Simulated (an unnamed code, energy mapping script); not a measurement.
# CrI2 monolayer: exchange couplings from total energies

Aim: the exchange couplings of CrI2 monolayer from the energies of a few collinear orders, and the ordering temperature that they give.

Method: LDA with U = 1.75 eV on Cr d, ortho-atomic projectors; plane waves, U on orthogonalised atomic orbitals unless named otherwise, collinear spin, no spin–orbit coupling, in the unnamed code.

**1. Set-up**

The cell holds 3 atoms: 1 Cr and 2 I. Cell: a = 4.101 Å, b = 4.101 Å, c = 18.259 Å, α = 90.0°, β = 90.0°, γ = 120.0°. It derives from CrI2. one layer cut from the bulk crystal, unrelaxed, 15 A of vacuum. Vacuum lies along c.

The cell comes from a database of computed structures, and need not be the one that the compound takes in experiment.

A Hubbard U penalises fractional filling of the shell. It raises the cost of virtual hops to the neighbours, so couplings that rest on such hops usually weaken.

**2. A run to fix the orbital filling**

A corrected shell can settle in several orbital fillings. One parallel run, with an occupation width a fifth wider than the orders use, therefore is to supply the occupation matrices. All orders start from them.

input.yaml reads:

```yaml
crystal:
  lattice:
    - [4.101191736, 0.0, 0.0]
    - [-2.050595868, 3.551736229, 0.0]
    - [0.0, 0.0, 18.25888]
  atoms:
    - { symbol: Cr, position: [0.666667, 0.333333, 0.500291], spin: 3.0 }
    - { symbol: I, position: [3.33e-07, 0.999999667, 0.410759] }
    - { symbol: I, position: [0.333333667, 0.666666333, 0.589241] }
magnetization:
  spin_polarized: true
kpoints:
  mp_grid: { grid: [9, 9, 1] }
hamiltonian:
  xc: lda
  hubbard:
    sites: [{ species: Cr, l: d, u_eff: 1.75 }]
    projectors: ortho-atomic
scf:
  occupations: { method: fermi_dirac, width: 0.06 }
output:
  eigenvalues: true
```

Run with:

```sh
> dft run input.yaml --threads 4 --pin off --max-ram 8192MiB --backend cpu --events-out ev --progress --plain --runs-dir out
```

Numbers of over 12 decimals in the logs are rounded to 6 here.

Log:

```text
Engine: dft, aarch64-unknown-linux-gnu
Pseudopotentials: kind: paw
Pseudopotential: Cr, paw, valence charge 14, recommended cutoff 420 eV (normal), Cr.paw
Pseudopotential: I, paw, valence charge 17, recommended cutoff 420 eV (normal), I.paw
Functional definition: SPW92
  exchange = slater_x
  correlation = pw_c
Crystal: 3 atoms, lattice volume = 265.965 Å³
Basis set: ecut = 420 eV, 5161 PW (Γ)
Bands: 31, of which v1, the nominal top of the filled ones, is band 24 counted from 1 (23 counted from 0)
Symmetry: 6 space group operations
Space group: P3m1 (ITA 156), of the structure as read, at distance tolerance 6.4e-5 Å
Magnetic group: BNS 156.49 (UNI 1279), of the structure as read, at distance tolerance 6.4e-5 Å
k-points: 12 of 81 (time reversal used)
Non-local potential: Cr, projectors of the file, l = 0: 3, l = 1: 2, l = 2: 3, l = 3: 1
Non-local potential: I, projectors of the file, l = 0: 2, l = 1: 2, l = 2: 2, l = 3: 2
PAW form: soft (Blöchl's): semilocal exchange-correlation on the pseudo side does not see the compensation charge
PAW frozen core: Cr, regenerated for the run's functional, and the local potential with it (the file was generated under x = pbe(κ = 0.804, μ = 0.219515), c = pbe(β = 0.066725))
PAW frozen core: I, regenerated for the run's functional, and the local potential with it (the file was generated under x = pbe(κ = 0.804, μ = 0.219515), c = pbe(β = 0.066725))
PAW one-centre angular grid: Cr, 590 points (default); XC on 64 Gauss nodes
PAW one-centre angular grid: I, 590 points (default); XC on 64 Gauss nodes
Initial density: superposition of atomic densities (neutral atoms: chi_scale 0, normalization atom)
Starting moments: Σ|m| = 3 μB on 1 of 3 sites
Initial wavefunctions: pseudopotential atomic-orbital guess
Functional: x = slater, c = lda
SCF iter   1: F=—  HF=-18034.077548 eV  |F-HF|=—  |Δ(HF+E_count)|=         —  Δρ=2.04e-2 (↑1.32e-2 ↓2.04e-2)  dr2=2.81e0  dr2_m=2.34e-1  M=4.000 μB ∫|m|=4.019 μB  β_m=1.00  ethr=3.10e-3  ⟨swp⟩=11.2  Hψ=4153  notcnv=0
preconditioner: auto → none  [metal: Δε(μ)=0.040 eV  Ē_g=8.760 eV  σ=0.060 eV  W_gap=0.16  n_scr=52 (ndim 8)  ℏωp=10.2 eV  f_vac=0.625  D(μ)=3.90/eV (n_scr^D=8)  sad-step TF]
SCF iter   2: F=—  HF=-18033.925783 eV  |F-HF|=—  |Δ(HF+E_count)|=   1.52e-1  Δρ=8.93e-3 (↑4.60e-3 ↓8.93e-3)  dr2=3.41e-1  dr2_m=6.67e-2  M=4.000 μB ∫|m|=4.217 μB  β_m=1.00  ethr=3.10e-3  ⟨swp⟩=3.0  Hψ=1348  notcnv=0  defer=35
SCF iter   3: F=—  HF=-18033.904877 eV  |F-HF|=—  |Δ(HF+E_count)|=   2.09e-2  Δρ=3.31e-3 (↑3.31e-3 ↓2.88e-3)  dr2=3.96e-2  dr2_m=1.00e-2  M=4.000 μB ∫|m|=4.309 μB  β_m=1.00  ethr=7.10e-4  ⟨swp⟩=2.8  Hψ=1110  notcnv=0  defer=36
[...]
SCF iter  13: F=-18034.076724 eV  HF=-18034.076724 eV  |F-HF|=2.82e-9  |Δ(HF+E_count)|=   2.45e-8  Δρ=1.55e-6 (↑1.55e-6 ↓7.23e-7)  dr2=3.00e-9  dr2_m=2.92e-9  M=4.000 μB ∫|m|=4.383 μB  β_m=0.63  ethr=7.31e-11  ⟨swp⟩=2.2  Hψ=2338  notcnv=0
SCF iter  14: F=-18034.076725 eV  HF=-18034.076725 eV  |F-HF|=1.27e-10  |Δ(HF+E_count)|=   4.91e-9  Δρ=2.65e-7 (↑2.65e-7 ↓2.58e-7)  dr2=1.20e-10  dr2_m=1.36e-10  M=4.000 μB ∫|m|=4.383 μB  ethr=6.26e-12  ⟨swp⟩=1.0  Hψ=2264  notcnv=0
SCF 1 converged in 14 iterations: F = -18034.076725 eV  dr2 = 1.20e-10
[...]
Symmetry: 2 space group operations
k-points: 25 of 81 (time reversal used)
[...]
Starting moments: Σ|m| = 3 μB on 1 of 3 sites; this step starts from the density that it was given
[...]
an SCF along what the orbitals of the run's state read of its open shells (or to have them read: on a GPU, or by another smearing), with 4 of the crystal's symmetry operations given up (25 k-points in place of 12), reached no lower state that the run goes on to. This is no proof of a minimum
SCF converged after 14 iterations
an eigenvalue changed by more than its tolerance at an iteration that met the thresholds in force, so the SCF went on 1 time: the last check found none over its tolerance
Magnetization: 4.0000 μB (26.0000 up, 22.0000 down)
Absolute magnetization: 4.3854 μB (∫|ρ↑−ρ↓|, with the PAW one-centre terms)
Spin contamination: 0.1455 ħ² per cell (⟨S²⟩ above its minimum at these occupations)
Per-site moments (μB) at R_I (Å): [(3.806626, 1.184412), (-0.078615, 1.186897), (-0.077401, 1.184412)]
Free energy (F): -18034.076725 eV
Harris-Foulkes:  -18034.076725 eV  (|F-HF|=1.27e-10)
Internal energy: -18034.035244 eV  (E = F + TS)
E sigma→0 (E₀):  -18034.055984 eV
Entropy (-TS):   -0.041481 eV (-13.827 meV/atom)
Fermi energy:    -0.425306 eV
--- Per-component energies (eV) ---
  E_band       = -1415.419095
  E_kinetic    = 720.083947
  E_local      = -28298.545586  (includes V_loc(G=0)·N_el)
  E_nonlocal   = -80.907118
  E_hartree    = 13881.806362
  E_xc         = -389.405590
  E_vxc        = -430.220515  (∫ρ·V_xc dr)
  E_hubbard    = 0.649710  (on-site DFT+U / exact-exchange correction)
  E_vhub       = -2.918831  (the Hubbard potential's part of the band-sum identity)
  E_paw        = -10466.049884  (= ΣΔE_a)
  E_vpaw       = -1086.523722  (= ΣTr[D̂ρ^β])
  E_aug_tail   = 0.000482  (compensation charges beyond the density's cutoff)
  E_ewald      = 6596.404877
  E_core_change = 1.927555  (= ΣΔE_core)
  E_smearing   = -0.041481  (= −TS)
  E_closure    = 0.000000  (closes the sum)
  Σ components = -18034.076725   (vs F -18034.076725, Δ=0.00e0)
--- Band table (eV; the first three rows and the last of 24) ---
  k-point 0 ↑: bands = [... 20 lower, -2.5617, -2.5617, -2.2537, -1.9549, -1.9549, -0.0782, -0.0782, 2.4403, ... 3 higher]
  k-point 1 ↑: bands = [... 20 lower, -2.7426, -2.5513, -2.4444, -1.8848, -1.8600, -0.4343, -0.1453, 2.8831, ... 3 higher]
  k-point 2 ↑: bands = [... 20 lower, -3.0308, -2.5819, -2.5042, -1.9054, -1.8731, -0.7307, -0.2341, 3.3647, ... 3 higher]
  k-point 11 ↓: bands = [... 20 lower, -3.0129, -3.0085, 2.1735, 2.4232, 2.4292, 2.6589, 2.6657, 4.0592, ... 3 higher]
Occupation matrices written to <dir>
```

The job ended after 31 s (4 threads of Arm Neoverse V2, shared host; peak memory 1.1 GiB).

Read from the output:

- final state: ferromagnetic
- electrons in the corrected shells: 4.821 e
- largest moment: 3.807 μB

**3. Run 1 (parallel; cell A, 6 atoms)**

The parallel order is the zero of energy for this cell and mesh.

input.yaml reads:

```yaml
crystal:
  lattice:
    - [4.101191736, 0.0, 0.0]
    - [-4.101191736, 7.103472458, 0.0]
    - [0.0, 0.0, 18.25888]
  atoms:
    - { symbol: Cr, position: [0.666667, 0.1666665, 0.500291], spin: 3.0 }
    - { symbol: Cr, position: [0.666667, 0.6666665, 0.500291], spin: 3.0 }
    - { symbol: I, position: [3.33e-07, 0.499999834, 0.410759] }
    - { symbol: I, position: [3.33e-07, 0.999999834, 0.410759] }
    - { symbol: I, position: [0.333333667, 0.333333166, 0.589241] }
    - { symbol: I, position: [0.333333667, 0.833333166, 0.589241] }
magnetization:
  spin_polarized: true
kpoints:
  mp_grid: { grid: [10, 5, 1] }
hamiltonian:
  xc: lda
  hubbard:
    sites:
      - { species: Cr, l: d, u_eff: 1.75 }
      - { site: 0, l: d, u_eff: 1.75, starting_ns: [{ spin: up, occupation_matrix: cr1_major }, { spin: down, occupation_matrix: cr1_minor }] }
      - { site: 1, l: d, u_eff: 1.75, starting_ns: [{ spin: up, occupation_matrix: cr1_major }, { spin: down, occupation_matrix: cr1_minor }] }
    projectors: ortho-atomic
    occupation_matrices:
      cr1_major:
        matrix:
          - [0.991, 0.0, 0.0, 0.0, 0.0]
          - [0.0, 0.82, 0.0, 0.0, 0.118]
          - [0.0, 0.0, 0.82, 0.118, 0.0]
          - [0.0, 0.0, 0.118, 0.91, 0.0]
          - [0.0, 0.118, 0.0, 0.0, 0.91]
      cr1_minor:
        matrix:
          - [0.034, 0.0, 0.0, 0.0, 0.0]
          - [0.0, 0.099, 0.0, 0.0, -0.047]
          - [0.0, 0.0, 0.099, -0.047, 0.0]
          - [0.0, 0.0, -0.047, 0.068, 0.0]
          - [0.0, -0.047, 0.0, 0.0, 0.068]
scf:
  occupations: { method: fermi_dirac, width: 0.05 }
output:
  eigenvalues: true
```

Log:

```text
[...]
Crystal: 6 atoms, lattice volume = 531.931 Å³
Basis set: ecut = 420 eV, 10391 PW (Γ)
Bands: 62, of which v1, the nominal top of the filled ones, is band 48 counted from 1 (47 counted from 0)
Symmetry: 4 space group operations
[...]
k-points: 18 of 50 (time reversal used)
[...]
Starting moments: Σ|m| = 6 μB on 2 of 6 sites
[...]
SCF iter   1: F=—  HF=-36068.534500 eV  |F-HF|=—  |Δ(HF+E_count)|=         —  Δρ=2.07e-2 (↑1.35e-2 ↓2.07e-2)  dr2=5.85e0  dr2_m=4.80e-1  M=8.000 μB ∫|m|=8.045 μB  β_m=1.00  ethr=3.10e-3  ⟨swp⟩=13.1  Hψ=11686  notcnv=0  defer=11
[...]
SCF iter  13: F=-36068.141639 eV  HF=-36068.141639 eV  |F-HF|=4.60e-9  |Δ(HF+E_count)|=   1.79e-8  Δρ=1.31e-6 (↑1.31e-6 ↓6.95e-7)  dr2=4.12e-9  dr2_m=4.28e-9  M=8.000 μB ∫|m|=8.773 μB  ethr=5.84e-11  ⟨swp⟩=2.6  Hψ=6338  notcnv=0
SCF 1 converged in 13 iterations: F = -36068.141639 eV  dr2 = 4.12e-9
[...]
SCF converged after 13 iterations
Magnetization: 8.0000 μB (52.0000 up, 44.0000 down)
Absolute magnetization: 8.7772 μB (∫|ρ↑−ρ↓|, with the PAW one-centre terms)
[...]
Per-site moments (μB) at R_I (Å): [(3.807594, 1.184412), (3.807594, 1.184412), (-0.079327, 1.186897), (-0.079327, 1.186897), (-0.078108, 1.184412), (-0.078108, 1.184412)]
Free energy (F): -36068.141639 eV
[...]
Internal energy: -36068.080924 eV  (E = F + TS)
E sigma→0 (E₀):  -36068.111282 eV
Entropy (-TS):   -0.060715 eV (-10.119 meV/atom)
Fermi energy:    -0.415680 eV
[...]
--- Specified on-site occupations, and those of the state reported ---
  electrons in the specified blocks: 9.6380 specified, 9.6432 found
  site 0 (l=d) ↑: largest change of an orbital's occupation 0.0010; electrons 4.4510 specified, 4.4525 found; spectral distance 0.0014
[...]
site 1 (l=d) ↓: largest change of an orbital's occupation 0.0006; electrons 0.3680 specified, 0.3691 found; spectral distance 0.0009
[...]
--- Band table (eV; the first three rows and the last of 36) ---
  k-point 0 ↑: bands = [... 44 lower, -2.5604, -2.2925, -2.2517, -2.1721, -1.9560, -1.9560, -0.2676, -0.2265, ... 10 higher]
  k-point 1 ↑: bands = [... 44 lower, -2.5610, -2.4327, -2.2062, -2.0797, -1.8928, -1.8656, -0.3822, -0.3725, ... 10 higher]
  k-point 2 ↑: bands = [... 44 lower, -2.5309, -2.4964, -2.0233, -1.9389, -1.8850, -1.8597, -0.7191, -0.6154, ... 10 higher]
  k-point 17 ↓: bands = [... 44 lower, 1.9882, 1.9882, 2.3225, 2.3225, 2.3441, 2.3441, 2.7131, 2.7131, ... 10 higher]
Occupation matrices written to <dir>
```

It took 44 s on 4 threads; peak memory 1.6 GiB; 2.8 min of CPU time.

Spin moment in the sphere by atom:

```
atom  spin moment in the sphere (μB)
 Cr1                            3.81
 Cr2                            3.81
  I3                           -0.08
  I4                           -0.08
  I5                           -0.08
  I6                           -0.08
```

The run ends ferromagnetic.

**4. Compensated +− start in cell A (6 atoms)**

This order reverses 4 of the 6 neighbours at 4.10 Å and 4 of the 6 neighbours at 7.10 Å, counted for an average magnetic atom.

Changes to input.yaml since step 3:

```diff
@@ -7,3 +7,3 @@
     - { symbol: Cr, position: [0.666667, 0.1666665, 0.500291], spin: 3.0 }
-    - { symbol: Cr, position: [0.666667, 0.6666665, 0.500291], spin: 3.0 }
+    - { symbol: Cr, position: [0.666667, 0.6666665, 0.500291], spin: -3.0 }
     - { symbol: I, position: [3.33e-07, 0.499999834, 0.410759] }
@@ -22,3 +22,3 @@
       - { site: 0, l: d, u_eff: 1.75, starting_ns: [{ spin: up, occupation_matrix: cr1_major }, { spin: down, occupation_matrix: cr1_minor }] }
-      - { site: 1, l: d, u_eff: 1.75, starting_ns: [{ spin: up, occupation_matrix: cr1_major }, { spin: down, occupation_matrix: cr1_minor }] }
+      - { site: 1, l: d, u_eff: 1.75, starting_ns: [{ spin: up, occupation_matrix: cr1_minor }, { spin: down, occupation_matrix: cr1_major }] }
     projectors: ortho-atomic
```

Log:

```text
[...]
Crystal: 6 atoms, lattice volume = 531.931 Å³
Basis set: ecut = 420 eV, 10391 PW (Γ)
Bands: 62, of which v1, the nominal top of the filled ones, is band 48 counted from 1 (47 counted from 0)
Symmetry: 2 space group operations
[...]
k-points: 18 of 50 (time reversal used)
[...]
Starting moments: Σ|m| = 6 μB on 2 of 6 sites
Starting magnetic order: antiferromagnet; a translation exchanges its spin sublattices: spin-degenerate at every k-point
[...]
SCF iter   1: F=—  HF=-36068.558014 eV  |F-HF|=—  |Δ(HF+E_count)|=         —  Δρ=1.75e-2 (↑1.75e-2 ↓1.75e-2)  dr2=6.01e0  dr2_m=4.45e-1  M=0.000 μB ∫|m|=7.827 μB  β_m=1.00  ethr=3.10e-3  ⟨swp⟩=8.3  Hψ=5042  notcnv=0  defer=67
[...]
SCF iter  17: F=-36068.114172 eV  HF=-36068.114172 eV  |F-HF|=1.67e-10  |Δ(HF+E_count)|=  7.06e-10  Δρ=1.70e-7 (↑1.70e-7 ↓1.70e-7)  dr2=1.52e-10  dr2_m=1.03e-10  M=0.000 μB ∫|m|=8.598 μB  ethr=5.28e-12  ⟨swp⟩=1.0  Hψ=3022  notcnv=0
SCF 1 converged in 17 iterations: F = -36068.114172 eV  dr2 = 1.52e-10
[...]
SCF converged after 17 iterations
[...]
Magnetization: 0.0000 μB (48.0000 up, 48.0000 down)
Absolute magnetization: 8.5991 μB (∫|ρ↑−ρ↓|, with the PAW one-centre terms)
[...]
Per-site moments (μB) at R_I (Å): [(3.772005, 1.184412), (-3.772005, 1.184412), (0.00583288, 1.186897), (-0.00583288, 1.186897), (-0.00563044, 1.184412), (0.00563044, 1.184412)]
Free energy (F): -36068.114172 eV
[...]
Internal energy: -36068.062912 eV  (E = F + TS)
E sigma→0 (E₀):  -36068.088542 eV
Entropy (-TS):   -0.051260 eV (-8.543 meV/atom)
Fermi energy:    -0.461404 eV
[...]
--- Specified on-site occupations, and those of the state reported ---
  electrons in the specified blocks: 9.6380 specified, 9.6456 found
[...]
--- Band table (eV; the first three rows and the last of 36) ---
  k-point 0 ↑: bands = [... 44 lower, -2.0838, -1.9529, -1.9357, -0.3571, -0.1722, 1.6655, 1.9676, 2.3359, ... 10 higher]
  k-point 1 ↑: bands = [... 44 lower, -2.2228, -1.9536, -1.9079, -0.3514, -0.3357, 1.6641, 2.1576, 2.3251, ... 10 higher]
  k-point 2 ↑: bands = [... 44 lower, -2.4038, -1.9306, -1.9264, -0.6074, -0.3016, 1.6583, 2.3046, 2.3064, ... 10 higher]
  k-point 17 ↓: bands = [... 44 lower, -2.3158, -2.1787, -1.9977, -0.6287, -0.4014, 2.0439, 2.1248, 2.1961, ... 10 higher]
Occupation matrices written to <dir>
```

Elapsed: 30 s, on 4 threads; peak memory 1.5 GiB.

Spin moment in the sphere by atom:

| atom | spin moment in the sphere (μB) |
| --- | --- |
| Cr1 | 3.77 |
| Cr2 | -3.77 |
| I3 | 0.01 |
| I4 | -0.01 |
| I5 | -0.01 |
| I6 | 0.01 |

The run ends antiferromagnetic, 11.37 meV a magnetic atom above the parallel order of its cell, a difference that unlike orbital or electronic states can set, not exchange alone (energies taken at zero occupation width, not the printed F).

**5. Run 3 (parallel; cell B, 9 atoms)**

The parallel order again, as the reference for this cell.

input.yaml reads:

```yaml
crystal:
  lattice:
    - [0.0, 7.103472458, 0.0]
    - [-6.151787604, 10.655208687, 0.0]
    - [0.0, 0.0, 18.25888]
  atoms:
    - { symbol: Cr, position: [0.666667, 0.666666333, 0.500291], spin: 3.0 }
    - { symbol: Cr, position: [0.666667, 0.999999667, 0.500291], spin: 3.0 }
    - { symbol: Cr, position: [0.666667, 0.333333, 0.500291], spin: 3.0 }
    - { symbol: I, position: [3.33e-07, 0.333333, 0.410759] }
    - { symbol: I, position: [3.33e-07, 0.666666334, 0.410759] }
    - { symbol: I, position: [3.33e-07, 0.999999667, 0.410759] }
    - { symbol: I, position: [0.333333667, 0.999999666, 0.589241] }
    - { symbol: I, position: [0.333333667, 0.333333, 0.589241] }
    - { symbol: I, position: [0.333333667, 0.666666333, 0.589241] }
magnetization:
  spin_polarized: true
kpoints:
  mp_grid: { grid: [9, 9, 1] }
hamiltonian:
  xc: lda
  hubbard:
    sites:
      - { species: Cr, l: d, u_eff: 1.75 }
      - { site: 0, l: d, u_eff: 1.75, starting_ns: [{ spin: up, occupation_matrix: cr1_major }, { spin: down, occupation_matrix: cr1_minor }] }
      - { site: 1, l: d, u_eff: 1.75, starting_ns: [{ spin: up, occupation_matrix: cr1_major }, { spin: down, occupation_matrix: cr1_minor }] }
      - { site: 2, l: d, u_eff: 1.75, starting_ns: [{ spin: up, occupation_matrix: cr1_major }, { spin: down, occupation_matrix: cr1_minor }] }
    projectors: ortho-atomic
    occupation_matrices:
      cr1_major:
        matrix:
          - [0.991, 0.0, 0.0, 0.0, 0.0]
          - [0.0, 0.82, 0.0, 0.0, 0.118]
          - [0.0, 0.0, 0.82, 0.118, 0.0]
          - [0.0, 0.0, 0.118, 0.91, 0.0]
          - [0.0, 0.118, 0.0, 0.0, 0.91]
      cr1_minor:
        matrix:
          - [0.034, 0.0, 0.0, 0.0, 0.0]
          - [0.0, 0.099, 0.0, 0.0, -0.047]
          - [0.0, 0.0, 0.099, -0.047, 0.0]
          - [0.0, 0.0, -0.047, 0.068, 0.0]
          - [0.0, -0.047, 0.0, 0.0, 0.068]
scf:
  occupations: { method: fermi_dirac, width: 0.05 }
output:
  eigenvalues: true
```

Log:

```text
[...]
Crystal: 9 atoms, lattice volume = 797.896 Å³
Basis set: ecut = 420 eV, 15583 PW (Γ)
Bands: 92, of which v1, the nominal top of the filled ones, is band 72 counted from 1 (71 counted from 0)
Symmetry: 18 space group operations
[...]
k-points: 12 of 81 (time reversal used)
[...]
Starting moments: Σ|m| = 9 μB on 3 of 9 sites
[...]
k-point 1 ↑: bands = [... 68 lower, -2.3785, -2.1298, -2.1094, -2.0351, -2.0084, -1.9230, -1.8974, -0.6580, ... 16 higher]
  k-point 2 ↑: bands = [... 68 lower, -2.3190, -2.2274, -2.1747, -2.0690, -1.9630, -1.8770, -1.8528, -0.7215, ... 16 higher]
  k-point 11 ↓: bands = [... 68 lower, 1.5134, 2.4509, 2.4509, 2.4509, 2.5105, 2.5105, 2.5105, 2.6949, ... 16 higher]
Occupation matrices written to <dir>
[key lines of the parts left out:]
SCF converged after 14 iterations
Magnetization: 12.0000 μB (78.0000 up, 66.0000 down)
Free energy (F): -54102.217170 eV
Fermi energy:    -0.417881 eV
```

It took 86 s on 4 threads; peak memory 2.7 GiB.

The run ends ferromagnetic. For each magnetic atom its energy differs from the parallel run of the first cell by -2.72 meV, an error that one common reference would have brought in.

(Part 1 of 2 ends here.)

[Logs and program files are shortened in this print: banners, set-up blocks, solver, clock and traceback lines can be left out without a mark of their own.]

[Logs are printed without paths, hosts, clocks, repeated set-up lines and the standing remarks that a program may print on its own settings, such as how far it seeks lower states.]

[Hosts, paths, dates, database ids (printed as entryN), source tags and the programs' standing remarks are cut or masked in the printed files.]

[Where a cell is said to come from a database of computed structures, the database is the Materials Project.]
